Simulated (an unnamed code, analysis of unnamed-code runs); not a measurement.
# Charge state +1 of V_Cl in AlClO (Pmmn), part 2 of 2

How does the lattice of AlClO (Pmmn) respond to V_Cl at charge +1, and which states lie at the filling edge? The model is a cell of 48 host atoms with 1 Cl taken out.

unnamed code; plane-wave PAW DFT, LDA; relaxation and single points of a defect supercell at fixed charge in a uniform background.

So far: The structure; Relaxation, LDA.

### Step 3. Single point

Level of this step: plane-wave PAW DFT, LDA; single point of a charged defect supercell on the structure relaxed with LDA (unnamed code).

This run also reports how far each state near the gap is spread.

The input, qp1.point/input.yaml:

```yaml
crystal:
  checkpoint: "../qp1.relax_smeared.run"
  host: checkpoint
total_charge: 1
basis:
  ecutwfc: 420
  xc_grid: 2
hamiltonian:
  xc: lda
kpoints:
  mp_grid: { grid: [1, 1, 1] }
scf:
  occupations: { method: fermi_dirac, width: 0.01 }
  max_iter: 100
output:
  forces: true
  eigenvalues: true
  charged_corrections:
    epsilon: [3.43, 2.94, 3.12]
    static_epsilon: [9.45, 5.08, 4.65]
    defect_position: [0.5, 0.5, 0.675485]
  eigenstates: { localisation: true }
  populations: true
  band_densities: [{ bands: [v1, v1] }, { bands: [c1, c1] }]
  write_density: true
  write_potential: true
  volumetric_format: npy
  elf: true
checkpoint:
  write: "../qp1.point.run"
  compress: false
  write_wavefunctions: false
  write_every: 100000
```

Command:

```console
$ dft run input.yaml --threads 4 --pin off --max-ram 7536MiB --backend cpu --events-out ev --progress --plain --runs-dir out
```

Numbers of over 12 decimals in the logs are rounded to 6 here.

Output:

```text
[...]
crystal.checkpoint: the structure is that of <dir>, a `relax` run, at its step 6: its result, under lda at a charge of 1 e; 47 atoms read, 0 with a starting moment; no density is read with it (checkpoint.read); crystal.structure_sha256 for this input is
[...]
Crystal: 47 atoms, lattice volume = 684.668 Å³
Basis set: ecut = 420 eV, 13393 PW (Γ), exchange–correlation on 128×128×108 points (8 copies of the dense FFT grid, shifted against one another)
Bands: 171, of which v1, the nominal top of the filled ones, is band 124 counted from 1 (123 counted from 0)
Symmetry: 1 space group operations
[...]
k-points: 1
[...]
SCF iter   1: F=—  HF=-32832.313130 eV  |F-HF|=—  |Δ(HF+E_count)|=         —  Δρ=6.47e-3  dr2=5.11e-1  ethr=1.77e-3  ⟨swp⟩=8.0  Hψ=901  notcnv=0  defer=15
[...]
SCF iter  10: F=-32832.159676 eV  HF=-32832.159676 eV  |F-HF|=1.31e-8  |Δ(HF+E_count)|=   8.68e-9  Δρ=1.27e-6  dr2=1.43e-8  ethr=4.03e-11  ⟨swp⟩=23.0  Hψ=1505  notcnv=0
SCF 1 converged in 10 iterations: F = -32832.159676 eV  dr2 = 1.43e-8
[...]
SCF converged after 10 iterations
Free energy (F): -32832.159676 eV
[...]
Internal energy: -32832.159676 eV  (E = F + TS)
E sigma→0 (E₀):  -32832.159676 eV
Fermi energy:    6.111097 eV
[...]
--- Forces (eV/Å), atoms counted from 1 ---
  atom   1  Al     0.00036690    -0.00066849     0.00073682
  atom   2  Al    -0.00025766    -0.00024247     0.00020185
  [... 11 atoms left out ...]
  atom  14  Al    -0.00056949     0.00053995     0.00162988
  [... 3 atoms left out ...]
  atom  18  Cl     0.00058035    -0.00002852     0.00020730
  [... 3 atoms left out ...]
  atom  22  O      0.00004732    -0.00077632    -0.00081253
  [... 2 atoms left out ...]
  atom  25  Al     0.00025375     0.00023745     0.00179617
  [... 4 atoms left out ...]
  atom  30  Cl    -0.00082870    -0.00029690    -0.00015315
  [... 2 atoms left out ...]
  atom  33  O     -0.00042289    -0.00031391    -0.00079707
  [... 7 atoms left out ...]
  atom  41  Cl    -0.00028080    -0.00074067    -0.00022673
  [... 2 atoms left out ...]
  atom  44  O      0.00020900     0.00052738    -0.00067998
  atom  45  O     -0.00007505     0.00024629    -0.00080368
  atom  46  O      0.00005355     0.00031534     0.00391637
  [... 1 atom left out ...]
  max |Σ_I F_I| component: 1.38e-5 eV/Å
[...]
F Makov-Payne    = n/a  (the rows are of the electrons' constant alone; dft place-levels tells what screens the charge)
[...]
--- Band table (eV) ---
[...]
--- Löwdin populations: 47 sites ---
  site symbol       q [e]
     0     Al      1.8872
     1     Al      1.8872
  [... 11 atoms left out ...]
    13     Al      1.7616
  [... 3 atoms left out ...]
    17     Cl      7.1378
  [... 3 atoms left out ...]
    21      O      6.8006
  [... 2 atoms left out ...]
    24     Al      1.7615
  [... 4 atoms left out ...]
    29     Cl      7.1377
  [... 2 atoms left out ...]
    32      O      6.8006
  [... 7 atoms left out ...]
    40     Cl      7.1587
  [... 2 atoms left out ...]
    43      O      6.8006
    44      O      6.8006
    45      O      6.7761
  [... 1 atom left out ...]
  spilling = 0.008524 (of n_electrons = 248.000000)
--- Band densities, each state counted as filled ---
  window                                       electrons  max residual (eV)  cut levels
  bands: [v1, v1]                               2.000000             2.1e-9           0
  bands: [c1, c1]                               2.000000             5.0e-4           0
```

Elapsed: 2.9 s, on 4 threads of Intel Xeon Platinum 8488C (Sapphire Rapids), shared host; peak memory 0.79 GiB; 9.8 s of CPU time.

Reading the cycles: dr2 is the Hartree energy of the density residual (eV), the measure of convergence; HF is the Harris–Foulkes estimate of the energy, which meets the free energy F at convergence.

States next to the filling edge at the first k-point, on the run's own zero (eigenstates.tsv). The participation number counts the atoms that a state is spread over, of 47; bands count from 0.

```csv
spin,band,energy (eV),occupation,participation,largest share on,share
both,118,3.473,2.00,13.2,Cl5,0.15
both,119,3.523,2.00,13.9,Cl7,0.09
both,120,3.600,2.00,9.8,Cl7,0.11
both,121,3.648,2.00,7.2,Cl6,0.18
both,122,3.649,2.00,7.2,Cl17,0.21
both,123,3.820,2.00,8.7,Cl20,0.12
both,124,8.402,0.00,11.2,Al14,0.18
both,125,10.014,0.00,39.4,Al14,0.05
both,126,10.590,0.00,29.3,Al4,0.06
both,127,10.665,0.00,39.8,Al15,0.04
both,128,10.711,0.00,15.3,Al14,0.14
```

Under LDA at the zone centre alone, the highest filled state is spread over 9 of 47 atoms, and the lowest empty one, 4.58 eV above it, is spread over 11 of 47 atoms.

Löwdin populations of the atoms near the centre, and their excess over far atoms of the same element, which can also hold differences between inequivalent host sites (the log counts sites from 0):

```csv
atom,distance from the centre (Å),electrons,excess
Al14,2.47,1.762,-0.120
Al25,2.48,1.762,-0.120
O46,2.66,6.776,-0.022
Cl18,2.94,7.138,-0.009
Cl30,2.95,7.138,-0.009
O44,3.16,6.801,0.003
O45,3.17,6.801,0.003
O22,3.18,6.801,0.003
```

Smooth density of the highest filled band in the ac plane at fractional y = 0.500, through the centre, with atoms of Cl and O within 0.45 Å of it.

Ten steps, logarithmic in the rise over the least value, from '_' (0.00 × 1e-2 Å⁻³) to '@' (8.34 × 1e-2 Å⁻³), each cell a mean:
```
__________........____________________....::__________
__________........____________________......__________
______________________________________________________
______________________________________________________
______________________________________________________
______________________________________________________
______________________________________________________
______________________________________________________
______________________________________________________
______________________________________________________
______....::____......____________....____..::..______
______::====--::====::..________..--==--..====--..____
____..==**##**==##**==::______..--++##**==####++--____
____::++%%@@%%**@@%%**--______..==##@@%%**@@@@##==..__
____::++%%@@%%##@@%%**--______..==##@@@@**@@@@##==..__
____::==##%%**++%%##++::______..--**%%##==####**--..__
____..--++++----++++--..________::==++==..==++==::____
______::--::....::--::..________..::--..__::--::..____
______......____......____________....______....______
______________________________________________________
______________________________________________________
```
Columns run along a (9.5 Å), rows up along c (7.6 Å). Atoms in or near the plane, at fractional coordinates: Cl at (0.00, 0.67), Cl at (0.25, 0.32), O at (0.25, 0.95), O at (0.00, 0.05), Cl at (0.75, 0.32), O at (0.75, 0.95), O at (0.50, 0.02).

Smooth density of the lowest empty band in the ac plane at fractional y = 0.500, through the centre, with atoms of Cl and O within 0.45 Å of it.

Ten steps, logarithmic in the rise over the least value, from '0' (0.00 Å⁻³) to '9' (0.29 Å⁻³), each cell a mean:
```
000111364001698400265111100
000000564133233332166200000
000000231356656654223100000
000000002567777765410000000
100000023567777766421000000
110000123566677665431000001
000000123455666554321000000
000000112344455443321000000
000000112233344333211000000
000000011222333222111000000
000000011112222221110000000
000000000011111111000000000
000000000001111100000000000
000000001000111100110000000
000000123100111100231000000
000000132001222210132100000
000100000012333221000001000
000111000123344321000011100
210122100122354321101121102
420122100000264100000122103
310121011002698500020121102
```
Columns run along a (9.5 Å), rows up along c (7.6 Å). Atoms in or near the plane, at fractional coordinates: Cl at (0.00, 0.67), Cl at (0.25, 0.32), O at (0.25, 0.95), O at (0.00, 0.05), Cl at (0.75, 0.32), O at (0.75, 0.95), O at (0.50, 0.02).

Valence density in the ac plane at fractional y = 0.500, through the centre, with atoms of Cl and O within 0.45 Å of it. It is the smooth field of the valence electrons, not physical close to the nuclei.

Ten steps, logarithmic in the rise over the least value, from '0' (0.0 e/Å³) to '9' (7.0 e/Å³), each cell a mean:
```
654358998434787533699963346
432247997433455323689863233
322235775322222212467642223
433223333211111111233322234
654211111000000000111112356
665310000000000000000012466
366310000000000000000012466
665310000000000000000002466
654210000000000000000001356
432100110000000000001001134
111112222100000000122211111
000124554210000002345431100
000246666421000013566653100
001256556531000024665663100
001256656531000124665664200
011246666431000123566653211
222234554321111113455542222
543223333222333222333322235
874322332224576432233322368
985334554335899643345433479
985346886435899743578753468
```
Columns run along a (9.5 Å), rows up along c (7.6 Å). Atoms in or near the plane, at fractional coordinates: Cl at (0.00, 0.67), Cl at (0.25, 0.32), O at (0.25, 0.95), O at (0.00, 0.05), Cl at (0.75, 0.32), O at (0.75, 0.95), O at (0.50, 0.02).

From the caveats of place-levels on the LDA run of this state at the zone centre alone, each cut to its opening words:

- charge +1: it parts from the run at its places by a charge that spreads by about 1.6 Å along one vector (1.6 Å or more is wide), by its potential at epsilon [3.43, 2.94, [...]
- charge +1: its only k-point is the zone centre, where a defect's energies can be off by tenths of an eV or more
- charge +1: the far atoms show a dipole or second moment of the defect's charge, for which the correction takes or leaves out 0.325 eV: further moments aren't read, and [...]
- charge +1: its displacements don't fall off away from the defect: farther atoms stand 0.033 Å off the host's places

### Step 4. What came out

```json
{
 "charge": "+1",
 "total moment": "none, the run has no spin polarisation",
 "energy gained in the first finished relaxation of this state as set up": "2.85 eV, from the randomly displaced start",
 "largest displacement from the ideal sites": "0.20 Å",
 "atoms nearest to the centre": "Al 2.47, Al 2.48, O 2.66, Cl 2.94, Cl 2.95, O 3.16, O 3.17, O 3.18, O 3.18 Å",
 "correction by place-levels, image charge and alignment (LDA)": "0.12 eV",
 "highest filled state at the first k-point": "spread over 9 of 47 atoms",
 "lowest empty state at the first k-point": "4.58 eV above it, spread over 11 of 47 atoms"
}
```

At charge +1 the cell relaxes by 2.85 eV from its start (a figure that depends in part on that start) in its first finished relaxation; after the last one (LDA) atoms stand up to 0.20 Å from the ideal sites; at the first k-point the highest filled state is spread over 9 of 47 atoms and the lowest empty one lies 4.58 eV above it. place-levels (LDA) holds charge +1 at 0 μB, and puts (+1/0) at 3.43 eV above the valence top, with a gap of 5.76 eV. The energy fell by 2.846 eV from the randomly displaced start; against the sites as typed, Al14 ends farthest off, by 0.20 Å, once the mean shift is taken out. Against a neutral run at the same places, place-levels reads the difference in charge as narrow (1.63 Å where it is widest against the cell, wide from 1.63 Å); the carrier so read can be that of either run. What this leaves open: sampling at the zone centre alone can move energies of charged and open-shell states by tenths of an eV or more in cells of this size; the images are only 7.6 Å apart; LDA makes the gap too small and tends to spread out bound carriers.

[Logs are printed without paths, hosts, clocks, repeated set-up lines and the standing remarks that a program may print on its own settings, such as how far it seeks lower states.]

[Hosts, paths, dates, database ids (printed as entryN), source tags and the programs' standing remarks are cut or masked in the printed files.]

[A defect's name tells the site on which it was built; relaxed atoms can leave that site.]

[For some hosts the program warned that the k-mesh of the response run may be too coarse for force constants and the static dielectric constant; such warnings are not shown here.]
